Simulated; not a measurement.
# Trilayer ZrBr: surface electronic structure, part 2 of 3

Aim: the bands that angle-resolved photoemission would see on trilayer ZrBr, and the vacuum level.

DFT, PBEsol, plane-wave PAW, default files, scalar-relativistic (the session's first sound run).

So far, work function, upper face (eV): step 3 (relaxing the atoms) 4.05.

## 4. Bands by layer (continued)

The intensity has structure finer than the step of the table below, so its rows give means over 2 eV, whole bins alone (the curve runs from -29.3 to 1.43 eV). Peaks (eV: height): Br K-beta valence -5.0: 100.0; Br K-beta valence, E along x -4.2: 93.3; Br K-beta valence, E along y -4.2: 93.3; Br K-beta valence, E along z -5.1: 121; Br L3-N1 -16.4: 99.9.

Shapes are the site's partial DOS without matrix elements, which overweights lines from ligand s bands. Table of intensity by emission energy less the core level's binding energy, zero at the Fermi level; means over each step; values in % of the unpolarised maximum:

```csv
emission energy less the core level's binding energy (eV),Br K-beta valence,"Br K-beta valence, E along x","Br K-beta valence, E along y","Br K-beta valence, E along z",Br L3-N1,Zr L-beta2
-28,1.07,0.961,0.961,1.28,0.970,1.12
-26,1.15,1.06,1.06,1.32,1.18,1.13
-24,0.964,0.937,0.937,1.02,1.44,0.567
-22,1.06,1.06,1.06,1.08,2.59,0.571
-20,1.35,1.36,1.36,1.33,6.58,0.878
-18,1.93,1.99,1.99,1.81,35.2,2.46
-16,2.69,2.78,2.78,2.53,76.6,4.63
-14,3.60,3.61,3.61,3.57,15.1,1.99
-12,5.85,5.84,5.84,5.86,4.16,1.72
-10,11.9,11.9,11.9,11.8,2.04,2.65
-8,34.3,34.8,34.8,33.3,1.60,6.93
-6,84.3,78.4,78.4,96.1,3.72,21.3
-4,88.0,89.2,89.2,85.5,3.25,32.3
-2,44.7,49.3,49.3,35.5,1.37,71.6
0,17.7,18.0,18.0,17.0,0.824,59.3
```

Sums over each group's atoms; left-over states aren't shared out by site. Site centres, by row:

```csv
group,element,shell,occupied states,centre of occupied part (eV),centre up to the window's top (eV)
layer 1,Br,4s,1.841,-15.86,-15.72
layer 1,Br,4p,5.211,-4.822,-4.544
layer 2,Zr,5s,0.7048,-6.214,-5.54
layer 2,Zr,4p,5.895,-26.99,-26.99
layer 2,Zr,4d,3.133,-2.874,-1.099
layer 3,Zr,5s,0.7043,-6.246,-5.559
layer 3,Zr,4p,5.894,-26.98,-26.98
layer 3,Zr,4d,3.142,-2.885,-1.118
middle,Zr,5s,1.408,-6.248,-5.542
middle,Zr,4p,11.79,-26.98,-26.98
middle,Zr,4d,6.282,-2.885,-1.117
other layers,Br,4s,9.204,-15.88,-15.72
other layers,Br,4p,26.03,-4.89,-4.624
other layers,Zr,5s,1.409,-6.23,-5.549
other layers,Zr,4p,11.79,-26.99,-26.99
other layers,Zr,4d,6.275,-2.879,-1.109
```

Table of broadened DOS, unweighted empty DOS by E, zero at the Fermi level; read off at these points:

E (eV), broadened DOS, unweighted empty DOS (states/eV/cell) and a bar:
```
    -0.93        0.0 
    -0.82        0.0 
    -0.62        0.0 
    -0.53        0.1 
    -0.42        0.2 #
    -0.33        0.5 #
    -0.12        2.0 ######
    -0.03        3.1 #########
     0.07        4.2 ############
     0.28        5.9 #################
     0.38        6.5 ###################
     0.47        7.3 #####################
     0.57        8.2 ########################
     0.78        9.9 #############################
     0.88       10.3 ##############################
     0.97       10.2 ##############################
     1.18        9.4 ###########################
     1.27        8.8 ##########################
     1.38        8.1 ########################
     1.48        7.4 ######################
     1.68        5.9 #################
     1.77        5.4 ################
```

The spectra weight each projected shell by its atomic cross section (Dirac–Hartree–Slater) and angular factor, for linear light with the analyser at 30° from the polarisation. Broadening, on top of any smearing of the DOS itself: a Gaussian of 0.45 eV and a Lorentzian of 0.1 eV plus 0.03 times the binding energy (full widths), Fermi edge at 77 K. Each atom is damped by exp[−depth/(λ cos θ)], θ = 60° from the normal, λ from the universal curve. Curves are cut 10 eV under the photon energy, above any shell that the free atom's threshold puts out of reach, or at the lower edge of the window: 11.2 eV at 21.2 eV, 29.3 eV at 150 eV, 29.3 eV at 1486.7 eV and 29.3 eV at 5414.7 eV. A star in tables and legends marks shells that hold the states left over by the projection (0.7 % of the filled ones), a stand-in for orbitals that the files don't project on. Dipole terms alone, which is rough above 3 keV; no background, satellites or final-state effects.

How the area divides among the shells (%):

```csv
shell,21.2 eV,150 eV,1486.7 eV,5414.7 eV
Br 4s,0.0,22.1,11.8,21.4
Br 4p,64.5,24.8,20.8,16.2
Zr 5s,0.1,1.2,0.8,1.5
Zr 4p,0.0,36.1,59.6,59.0
Zr 4d,35.4,15.7,6.8,1.7
```

Regions along c: top from 30.0 to 37.1 Å, middle from 17.5 to 23.8 Å.

States with weight above 0.08 nearest the zero at K of the zone, within the window kept, -7.0 to 2.6 eV (levels that the program groups as degenerate share a row):

```csv
E (eV),"weight, total","weight, top","weight, middle"
-1.40,1.00,0.14,0.45
-0.74,2.00,0.24,0.92
-0.72,2.00,0.50,0.01
-0.69,2.00,0.26,1.01
0.66,1.00,0.04,0.43
0.75,1.00,0.07,0.28
0.90,1.00,0.43,0.05
0.91,1.00,0.40,0.08
1.02,1.00,0.03,0.56
1.03,1.00,0.04,0.34
```

States with weight above 0.08 nearest the zero at Γ of the zone, within the window kept, -7.0 to 2.6 eV (levels that the program groups as degenerate share a row):

```csv
E (eV),"weight, total","weight, top","weight, middle"
-1.37,1.00,0.05,0.48
0.67,1.00,0.19,0.24
0.67,1.00,0.25,0.00
0.69,1.00,0.06,0.72
0.71,2.00,0.14,1.36
0.71,2.00,0.50,0.00
0.72,2.00,0.35,0.60
1.08,2.00,0.27,0.86
1.10,2.00,0.50,0.00
1.12,2.00,0.24,0.92
```

The largest force component on a free atom is 0.091 eV/Å. The relaxation held a dispersion term that this run leaves out, so the two needn't agree; the term doesn't enter the levels. At the Fermi level the DOS is 7.19 states/eV a cell, and on the broadened curves Zr 4d holds 88 % of the total there.

## 5. With spin–orbit coupling

This step: DFT, PBEsol, plane-wave PAW, default files, with spin-orbit coupling.

Spin–orbit coupling splits and shifts levels of heavy atoms, so the bands are solved again with spinors.

Input file input.yaml:

```yaml
crystal:
  lattice:
    - [3.3538514489, 0.0, 0.0]
    - [-1.6769257244, 2.9045205553, 0.0]
    - [0.0, 0.0, 41.319028207]
  atoms:
    - { symbol: Br, position: [0.3333333333, 0.6666666667, 0.8018483594] }
    - { symbol: Zr, position: [0.6666666667, 0.3333333333, 0.7553429471] }
    - { symbol: Zr, position: [0.3333333333, 0.6666666667, 0.6959278141] }
    - { symbol: Br, position: [0.6666666667, 0.3333333333, 0.6496392191] }
    - { symbol: Br, position: [0.3333333333, 0.6666666667, 0.5759547866] }
    - { symbol: Zr, position: [0.6666666667, 0.3333333333, 0.5296743472] }
    - { symbol: Zr, position: [0.3333333333, 0.6666666667, 0.4703256528] }
    - { symbol: Br, position: [0.6666666667, 0.3333333333, 0.4240452134] }
    - { symbol: Br, position: [0.3333333333, 0.6666666667, 0.3503607809] }
    - { symbol: Zr, position: [0.6666666667, 0.3333333333, 0.3040721859] }
    - { symbol: Zr, position: [0.3333333333, 0.6666666667, 0.2446570529] }
    - { symbol: Br, position: [0.6666666667, 0.3333333333, 0.1981516406] }
kpoints:
  mp_grid: { grid: [12, 12, 1] }
  band_path:
    path:
      - [0.3333333333333, 0.3333333333333, 0.0]
      - [0.0, 0.0, 0.0]
      - [0.5, 0.0, 0.0]
      - [0.3333333333333, 0.3333333333333, 0.0]
    npoints: 20
scf:
  occupations: { method: fermi_dirac, width: 0.05 }
  n_extra_bands: 30
hamiltonian:
  xc: pbesol
  pseudopotentials: { kind: paw_fr }
output:
  forces: true
  write_potential: true
  volumetric_format: []
  fatbands: true
magnetization:
  noncollinear: true
  spin_orbit: true
```

Run with:

```
> dft run input.yaml --threads 4 --pin off --max-ram 14336MiB --backend cpu --events-out ev --progress --plain --runs-dir out
```

Elapsed: 15 min, on 4 threads of Arm Neoverse V1, shared host; peak memory 5.1 GiB.

Numbers from this step:

* free energy: -41209.5633 eV
* energy at zero smearing: -41209.5318 eV
* smearing term TS: 0.06299 eV
* Fermi energy: 6.246 eV
* work function, upper face: 4.04 eV
* work function, lower face: 4.04 eV

The electronic bands at the labelled points (eV, zero at the Fermi level; # counts the bands kept):

```csv
point,#37,#38,#43,#44,#45,#46,#47,#48
K,-0.72,-0.72,0.66,0.66,0.74,0.74,0.87,0.87
halfway,-0.51,-0.51,-0.06,-0.06,-0.04,-0.04,-0.04,-0.04
Γ,0.65,0.65,0.69,0.69,0.70,0.70,0.70,0.70
halfway,-0.40,-0.40,-0.05,-0.05,-0.03,-0.03,0.00,0.00
M,-1.11,-1.11,0.72,0.72,0.73,0.73,0.74,0.74
halfway,-1.05,-1.05,0.85,0.85,0.85,0.85,0.87,0.87
K,-0.72,-0.72,0.66,0.66,0.74,0.74,0.87,0.87
```

The two runs compared:

```csv
quantity,this run,base run,difference
"work function, upper face (eV)",4.04,4.0465,-0.00650
"work function, lower face (eV)",4.04,4.0465,-0.00650
```

Of the bands kept, 12 cross the Fermi level on this path (spinor bands, one electron each).

## 6. Before relaxation

This step: DFT, PBEsol, plane-wave PAW, default files, scalar-relativistic.

The unrelaxed cell shows how much of the result comes from relaxation.

Input file input.yaml:

```yaml
crystal:
  lattice:
    - [3.454387154, 0.0, 0.0]
    - [-1.727193577, 2.99158703, 0.0]
    - [0.0, 0.0, 41.319028207]
  atoms:
    - { symbol: Br, position: [0.333333333, 0.666666667, 0.818485566] }
    - { symbol: Zr, position: [0.666666667, 0.333333333, 0.771601637] }
    - { symbol: Zr, position: [0.333333333, 0.666666667, 0.711897819] }
    - { symbol: Br, position: [0.666666667, 0.333333333, 0.66501389] }
    - { symbol: Br, position: [0.333333333, 0.666666667, 0.576735838] }
    - { symbol: Zr, position: [0.666666667, 0.333333333, 0.529851909] }
    - { symbol: Zr, position: [0.333333333, 0.666666667, 0.470148091] }
    - { symbol: Br, position: [0.666666667, 0.333333333, 0.423264162] }
    - { symbol: Br, position: [0.333333333, 0.666666667, 0.33498611] }
    - { symbol: Zr, position: [0.666666667, 0.333333333, 0.288102181] }
    - { symbol: Zr, position: [0.333333333, 0.666666667, 0.228398363] }
    - { symbol: Br, position: [0.666666667, 0.333333333, 0.181514434] }
kpoints:
  mp_grid: { grid: [12, 12, 1] }
scf:
  occupations: { method: fermi_dirac, width: 0.05 }
  n_extra_bands: 17
hamiltonian:
  xc: pbesol
  pseudopotentials: { kind: paw }
output:
  forces: true
  write_potential: true
  volumetric_format: []
  dos:
    projected: true
    de: 0.05
    e_range: [-30, 12]
    method: { smearing: { sigma: 0.15, scheme: gaussian } }
  eigenstates:
    kpoints:
      - [0.33333333, 0.33333333, 0.0]
      - [0.3125, 0.3125, 0.0]
      - [0.29166667, 0.29166667, 0.0]
      - [0.27083333, 0.27083333, 0.0]
      - [0.25, 0.25, 0.0]
      - [0.22916667, 0.22916667, 0.0]
      # [... 30 more points ...]
      - [0.375, 0.25, 0.0]
      - [0.35416667, 0.29166667, 0.0]
    e_range: [-8.0, 4.0]
    unfold:
      supercell_matrix: [[1, 0, 0], [0, 1, 0], [0, 0, 1]]
      layers:
        axis: 3
        edges: [0.084707, 0.25825, 0.423263, 0.576737, 0.741749, 0.915292]
```

The job ended after 39 s (4 threads; peak memory 1.5 GiB; 2.4 min of CPU time).

Numbers from this step:

| Item | Value |
| --- | --- |
| free energy | -41202.4365 eV |
| energy at zero smearing | -41202.4039 eV |
| smearing term TS | 0.06516 eV |
| Fermi energy | 5.652 eV |
| share of occupied states in no projected shell | 0.0076 of the occupied states in the window |
| DOS at the Fermi level | 7.393 states/eV/cell |
| work function, upper face | 4.138 eV |
| work function, lower face | 4.138 eV |

A(k,E), total over k along the path and E. Zero: Fermi level.

Ten even steps from '_' (0.1 eV⁻¹) to '@' (16.8 eV⁻¹), each cell a mean:
```
__..::==--::..::::--::::..::::::::--==++--..________________
______..::--==--::..____________..--==::____________________
____________..::====--......::====--::..::::::::::..________
====--::::::::::::--++**####++==----::........::::--========
....::--::......::==####**####++::......::::::..............
______..::::----====..........--====--::____________________
::::::::::----::..______________..::::::..____________..::::
========------::....____________....::::::::::::::--==++====
::::::::::........::::::::::::::::..::::--==++++++++==--::::
________..::::::::::::::::::::::::::::::::::::::....________
________________....::------::......________________________
________________..--++%%@@@@**==--..________________________
____________..--==--++--::::++----======--::....____________
__________::==::..==::______..--::__....--========::________
......::==--....--::____________==..________......==--......
++++##%%++----==::______________..==--::::----======##%%++++
--++==----++##==::....______....::==**++--::::::::....--++--
%%++----====::::--::::::::::::::------++::____________..==%%
..::----..________..::::::::::::..____..====::..::::====--..
__________________________________________::--====--..______
____________________________________________________________
____________________________________________________________
```
Columns: k along the path (Å⁻¹) from 0 to 2.87; rows upwards: E (eV) from -7.7 to 2.55.

Peaks of A(k,E) at the labelled points: for each region the eleven nearest the zero at most, each over 6 % of that point's highest, and the highest may be left out; weight and spread sum the levels within three half widths or 0.3 eV, so near peaks share levels. Peaks of the spectral function, the first 40 of 59 rows:

```csv
point,weight on,E (eV),A (1/eV),weight near the peak,rms spread of levels (eV)
K,total,-5.52,18.07,12,0.114
K,total,-4.66,13.42,6,0.007
K,total,-1.36,7.179,3,0.001
K,total,-0.72,13.2,6,0.009
K,total,0.86,11.21,6,0.065
K,top,-5.66,2.798,2,0.117
K,top,-5.48,2.893,2,0.117
K,top,-4.68,2.246,1,0.003
K,top,-1.36,1.196,0.5,0.001
K,top,-0.72,2.201,1,0.008
K,top,0.86,2.012,0.999,0.046
K,middle,-5.54,3.623,2.373,0.113
K,middle,-4.66,2.431,1.077,0.005
K,middle,-1.36,2.362,0.994,0.002
K,middle,-0.72,4.251,1.939,0.012
K,middle,0.88,3.178,1.759,0.074
Γ,total,-6.22,4.775,4,0.181
Γ,total,-5.92,5.058,5,0.248
Γ,total,-5.6,4.362,4,0.204
Γ,total,-2.82,24.7,13,0.103
Γ,total,-1.52,5.257,3,0.109
Γ,total,0.62,17.5,15,0.175
Γ,total,0.94,16.82,15,0.175
Γ,top,-5.9,1.307,1,0.206
Γ,top,-2.82,4.128,2.095,0.083
Γ,top,-1.56,0.912,0.485,0.097
Γ,top,0.62,2.918,2.498,0.175
Γ,top,0.94,2.801,2.498,0.175
Γ,middle,-6.28,1.013,0.777,0.19
Γ,middle,-5.94,0.891,0.899,0.249
Γ,middle,-5.48,0.945,0.599,0.167
Γ,middle,-2.82,5.197,2.915,0.132
Γ,middle,-2.12,1.313,0.81,0.171
Γ,middle,-1.64,1.284,0.864,0.129
Γ,middle,-1.42,1.418,0.864,0.129
Γ,middle,0.6,5.648,4.725,0.174
Γ,middle,0.94,5.137,4.725,0.174
M,total,-6.46,11.29,6,0.058
M,total,-4.84,9.977,6,0.095
M,total,-3.64,11.99,6,0.046
```

(Part 2 of 3 ends here.)

[Logs are printed without paths, hosts, clocks, repeated set-up lines and the standing remarks that a program may print on its own settings, such as how far it seeks lower states.]

[Hosts, paths, dates, database ids (printed as entryN), source tags and the programs' standing remarks are cut or masked in the printed files.]

[Maps of the electrostatic potential energy from the program leave out the sawtooth potential of an applied field or a dipole correction, so their vacuum need not be flat; work functions include it.]
